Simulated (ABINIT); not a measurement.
# A GW chain in ABINIT: SnS2 (Berndtite-2T)

Aim: the G0W0 gap of SnS2 (Berndtite-2T) on PBE, step by step.

Program: ABINIT 10.8.3. Level of theory: PBE and many-body steps on it, plane waves. Results are calculated unless marked as measured.

The database entry behind the starting cell differs from later determinations by our own check (c about 0.5 % short), so it need not match the best structure at ambient conditions.

### Step 1. The starting structure

It takes space group P-3m1 (No. 164, trigonal). Conventional cell: a = 3.639 Å, b = 3.639 Å, c = 5.868 Å, α = 90.00°, β = 90.00°, γ = 120.00°. Sn has 6 S at 2.56 Å nearest. Nearest to S lie 3 Sn at 2.56 Å. Farther neighbours and most contacts between anions are not listed.

The cell and positions come from the Crystallography Open Database and are kept as given unless a step says otherwise.

### Step 2. Ground state

This step: ABINIT 10.8.3; DFT, PBE, plane waves, norm-conserving pseudopotentials.

The ground-state density comes first.

run.abi

```
acell 3*1.0 Angstrom
rprim 
  3.639000000016 -0.000000000004 0.000000000000
  -1.819500000005 3.151466444388 0.000000000000
  0.000000000000 0.000000000000 5.868000000000
ntypat 2
znucl 50 16
natom 3
typat 1 2 2
xred 
  0.000000000000 0.000000000000 0.000000000000
  0.333333333333 0.666666666667 0.250000000000
  0.666666666667 0.333333333333 0.750000000000
pp_dirpath "pseudos"
pseudos "Sn.upf, S.upf"
ecut 38
ngkpt 6 6 4
nshiftk 1
shiftk 0 0 0
kptopt 1
chksymbreak 0
nband 22
occopt 1
tolvrs 1e-10
nstep 60
prtwf 0
optforces 0
optstress 0
indata_prefix "in"
outdata_prefix "out"
tmpdata_prefix "tmp"
```

On the command line:

```bash
$ OMP_NUM_THREADS=1 mpirun -n 4 abinit run.abi > log
```

Numbers of over 12 decimals in the logs are rounded to 6 here.

The log of the run:

```text
.Version 10.8.3 of ABINIT. v10.8.2 released Aug 2026.

 Symmetries : space group P-3 m 1 (#164); Bravais hP (primitive hexag.)
================================================================================
 Values of the parameters that define the memory need of the present run
     intxc =       0    ionmov =       0      iscf =       7    lmnmax =       6
     lnmax =       6     mgfft =      64  mpssoang =       3    mqgrid =    3078
     natom =       3  nloc_mem =       1    nspden =       1   nspinor =       1
    nsppol =       1      nsym =      12    n1xccc =    2501    ntypat =       2
    occopt =       1   xclevel =       2
-    mband =          22        mffmem =           1         mkmem =           6
       mpw =        5137          nfft =      102400          nkpt =          24
================================================================================
  Rough estimation (10% accuracy) of disk space for files :
================================================================================

--------------------------------------------------------------------------------
------------- Echo of variables that govern the present computation ------------
--------------------------------------------------------------------------------
 -outvars: echo values of preprocessed input variables --------
            acell      1.8897261259E+00  1.8897261259E+00  1.8897261259E+00 Bohr

      chksymbreak           0
             ecut      3.80000000E+01 Hartree
-          fftalg         312

              ixc     -101130
              kpt      0.00000000E+00  0.00000000E+00  0.00000000E+00
                       1.66666667E-01  0.00000000E+00  0.00000000E+00
                       3.33333333E-01  0.00000000E+00  0.00000000E+00
                       5.00000000E-01  0.00000000E+00  0.00000000E+00
                       1.66666667E-01  1.66666667E-01  0.00000000E+00
                       3.33333333E-01  1.66666667E-01  0.00000000E+00
                       3.33333333E-01  3.33333333E-01  0.00000000E+00
                       0.00000000E+00  0.00000000E+00  2.50000000E-01
                       1.66666667E-01  0.00000000E+00  2.50000000E-01
   [... 13 further rows ...]
                       3.33333333E-01  1.66666667E-01  5.00000000E-01
                       3.33333333E-01  3.33333333E-01  5.00000000E-01
         kptrlatt        6    0    0      0    6    0      0    0    4
          kptrlen      4.12602802E+01
P           mkmem           6
            natom           3
            nband          22
            ngfft          40      40      64
             nkpt          24
            nstep          60
             nsym          12
           ntypat           2
              occ      2.000000  2.000000  2.000000  2.000000  2.000000  2.000000
                       2.000000  2.000000  2.000000  2.000000  2.000000  2.000000
                       2.000000  2.000000  2.000000  2.000000  2.000000  0.000000
                       0.000000  0.000000  0.000000  0.000000
        optforces           0
        optstress           0
            prtwf           0
            rprim      3.6390000000E+00 -4.0000000000E-12  0.0000000000E+00
[...]
spgroup         164

           tolvrs      1.00000000E-10

             xred      0.0000000000E+00  0.0000000000E+00  0.0000000000E+00
[...]
znucl       50.00000   16.00000

================================================================================

 chkinp: Checking input parameters for consistency.

================================================================================
== DATASET  1 ==================================================================
-   mpi_nproc: 4, omp_nthreads: 1 (-1 if OMP is not activated)

--- !DatasetInfo
iteration_state: {dtset: 1, }
dimensions: {natom: 3, nkpt: 24, mband: 22, nsppol: 1, nspinor: 1, nspden: 1, mpw: 5137, }
cutoff_energies: {ecut:  38.0, pawecutdg:  -1.0, }
electrons: {nelect:   3.40000000E+01, charge:   0.00000000E+00, occopt:   1.00000000E+00, tsmear:   1.00000000E-02, }

 Real(R)+Recip(G) space primitive vectors, cartesian coordinates (Bohr,Bohr^-1):
 R(1)=  6.8767134  0.0000000  0.0000000  G(1)=  0.1454183  0.0839573  0.0000000
 R(2)= -3.4383567  5.9554085  0.0000000  G(2)=  0.0000000  0.1679146  0.0000000
 R(3)=  0.0000000  0.0000000 11.0889129  G(3)=  0.0000000  0.0000000  0.0901802
 Unit cell volume ucvol=  4.5413131E+02 bohr^3
 Angles (23,13,12)=  9.00000000E+01  9.00000000E+01  1.20000000E+02 degrees

 getcut: wavevector=  0.0000  0.0000  0.0000  ngfft=  40  40  64
         ecut(hartree)=     38.000   => boxcut(ratio)=   2.07986

--- Pseudopotential description ------------------------------------------------
- Sn Generated using ONCVPSP code by D. R. Hamann
- 50.00000  22.00000  171031                  znucl, zion, pspdat
12 -101130 2 -1 1628                          pspcod,pspxc,lmax,lloc,mmax
     nproj     2     2     2
  pspatm : epsatm=   27.31087254
         --- l  ekb(1:nproj) -->
[...]
pspatm: atomic psp has been read  and splines computed

- S Generated using ONCVPSP code by D. R. Hamann
- 16.00000   6.00000  220131                  znucl, zion, pspdat
12 -101130 2 -1 1148                          pspcod,pspxc,lmax,lloc,mmax
     nproj     2     2     2
  pspatm : epsatm=    9.04179067
         --- l  ekb(1:nproj) -->
[...]
pspatm: atomic psp has been read  and splines computed

   1.54341143E+03                                ecore*ucvol(ha*bohr**3)
--------------------------------------------------------------------------------

_setup2: Arith. and geom. avg. npw (full set) are    5081.979    5081.955

================================================================================

--- !BeginCycle
iteration_state: {dtset: 1, }
solver: {iscf: 7, nstep: 60, nline: 4, wfoptalg: 0, }
tolerances: {tolvrs: 1.00E-10, }

     iter   Etot(hartree)      deltaE(h)  residm     vres2
 ETOT  1  -243.09559311111    -2.431E+02 3.135E-01 3.177E+02
 ETOT  2  -243.60106327769    -5.055E-01 2.625E-02 7.136E+01
 ETOT  3  -243.60848805331    -7.425E-03 1.358E-03 1.043E+00
 ETOT  4  -243.60855141526    -6.336E-05 9.479E-04 7.128E-02
 ETOT  5  -243.60855426352    -2.848E-06 2.441E-03 2.018E-02
 ETOT  6  -243.60855780929    -3.546E-06 7.757E-04 3.293E-03
 ETOT  7  -243.60855805948    -2.502E-07 1.059E-03 6.558E-05
 ETOT  8  -243.60855806143    -1.949E-09 2.027E-04 2.770E-05
 ETOT  9  -243.60855806284    -1.411E-09 2.233E-04 8.675E-08
 ETOT 10  -243.60855806286    -1.799E-11 5.654E-05 2.955E-09
 ETOT 11  -243.60855806287    -9.777E-12 4.035E-05 5.027E-11

 At SCF step   11       vres2   =  5.03E-11 < tolvrs=  1.00E-10 =>converged.

--- !ResultsGS
iteration_state: {dtset: 1, }
comment   : Summary of ground state results
lattice_vectors:
- [  6.8767134,  -0.0000000,   0.0000000, ]
- [ -3.4383567,   5.9554085,   0.0000000, ]
- [  0.0000000,   0.0000000,  11.0889129, ]
lattice_lengths: [   6.87671,    6.87671,   11.08891, ]
lattice_angles: [ 90.000,  90.000, 120.000, ] # degrees, (23, 13, 12)
lattice_volume:   4.5413131E+02
convergence: {deltae: -9.777E-12, res2:  5.027E-11, residm:  4.035E-05, diffor:  0.000E+00, }
etotal    :  -2.43608558E+02
entropy   :   0.00000000E+00
fermie    :   1.78658555E-01
cartesian_stress_tensor: null
pressure_GPa: null
xred      :
- [  0.0000E+00,   0.0000E+00,   0.0000E+00, Sn]
- [  3.3333E-01,   6.6667E-01,   2.5000E-01,  S]
- [  6.6667E-01,   3.3333E-01,   7.5000E-01,  S]
cartesian_forces: null
force_length_stats: {min: null, max: null, mean: null, }

 Integrated electronic density in atomic spheres:
 ------------------------------------------------
 Atom  Sphere_radius  Integrated_density
[...]
2        2.00000          3.88071447
    3        2.00000          3.88071447
================================================================================

 ----iterations are completed or convergence reached----

 Mean square residual over all n,k,spin=   19.239E-08; max=  40.351E-06
 reduced coordinates (array xred) for    3 atoms
       0.000000000000      0.000000000000      0.000000000000
       0.333333333333      0.666666666667      0.250000000000
       0.666666666667      0.333333333333      0.750000000000
 rms dE/dt=  0.0000E+00; max dE/dt=  0.0000E+00; dE/dt below (all hartree)
    1       0.000000000000      0.000000000000      0.000000000000
    2       0.000000000000      0.000000000000      0.000000000000
    3       0.000000000000      0.000000000000      0.000000000000

 cartesian coordinates (angstrom) at end:
    1      0.000000     0.000000     0.000000
    2      2e-12     2.100978     1.467000
    3      1.819500     1.050489     4.401000
 length scales=  1.889726125908  1.889726125908  1.889726125908 bohr
              =  1.000000000000  1.000000000000  1.000000000000 angstroms
 prteigrs : about to open file out_EIG
 Fermi (or HOMO) energy (hartree) =   0.17866   Average Vxc (hartree)=  -0.36254
 Eigenvalues (hartree) for nkpt=  24  k points:
 kpt#   1, nband= 22, wtk=  0.00694, kpt=  0.0000  0.0000  0.0000 (reduced coord)
  -4.56227   -2.93695   -2.93695   -2.93674   -0.59303   -0.59303   -0.59136   -0.59033
  -0.59033   -0.33160   -0.25474   -0.02983    0.15448    0.15448    0.16447    0.16447
   0.17866    0.25094    0.31295    0.37835    0.37835    0.50567
 prteigrs : prtvol=0 or 1, do not print more k-points.

--- !EnergyTerms
iteration_state     : {dtset: 1, }
comment             : Components of total free energy in Hartree
kinetic             :  8.49631879965579E+01
hartree             :  1.00382262261012E+02
xc                  : -3.33464999965452E+01
Ewald energy        : -1.11605022302957E+02
psp_core            :  3.39860163981790E+00
local_psp           : -2.84323258713377E+02
non_local_psp       : -3.07782894738023E+00
total_energy        : -2.43608558062872E+02
total_energy_eV     : -6.62892656627529E+03
band_energy         : -3.27414052658095E+01

== END DATASET(S) ==============================================================
================================================================================

 -outvars: echo values of variables after computation  --------
           etotal     -2.4360855806E+02
            nband          22
             nkpt          24
          spgroup         164
 [... the other variables as echoed above ...]

 Calculation completed.
```

Run time: 36 s. Hardware: 4 MPI ranks of Intel Xeon 6975P-C (Granite Rapids), shared host; peak memory 0.39 GiB; 2.3 min of CPU time.

Numbers from this step:

```
total energy               : -6628.9266 eV
gap                        : 1.461 eV
k of the valence top       : 0, 0, 0
k of the conduction bottom : 0.5, 0, 0.25
least direct gap           : 1.946 eV
```

The gap is indirect, with the least direct gap 0.49 eV higher.

(Continued in part 2 of 3.)

[Paths, hosts, dates, memory and timing lines, banners, echoed tables and standing remarks are left out of the program output.]

[Logs are printed without paths, hosts, clocks, repeated set-up lines and the standing remarks that a program may print on its own settings, such as how far it seeks lower states.]

[Runs of the session that timed out or met a known fault of the program may be left out.]

[Hosts, paths, dates, database ids (printed as entryN), source tags and the programs' standing remarks are cut or masked in the printed files.]

[G0W0 gaps are taken among the corrected bands and points alone; a level outside them can change the order at an edge.]

[Where the unnamed code stands beside ABINIT at settings called matched, ABINIT's density can come from a denser mesh and the files from another edition; pairs whose starting gaps differed by over 0.03 eV were left out, so agreement reads better than it is.]
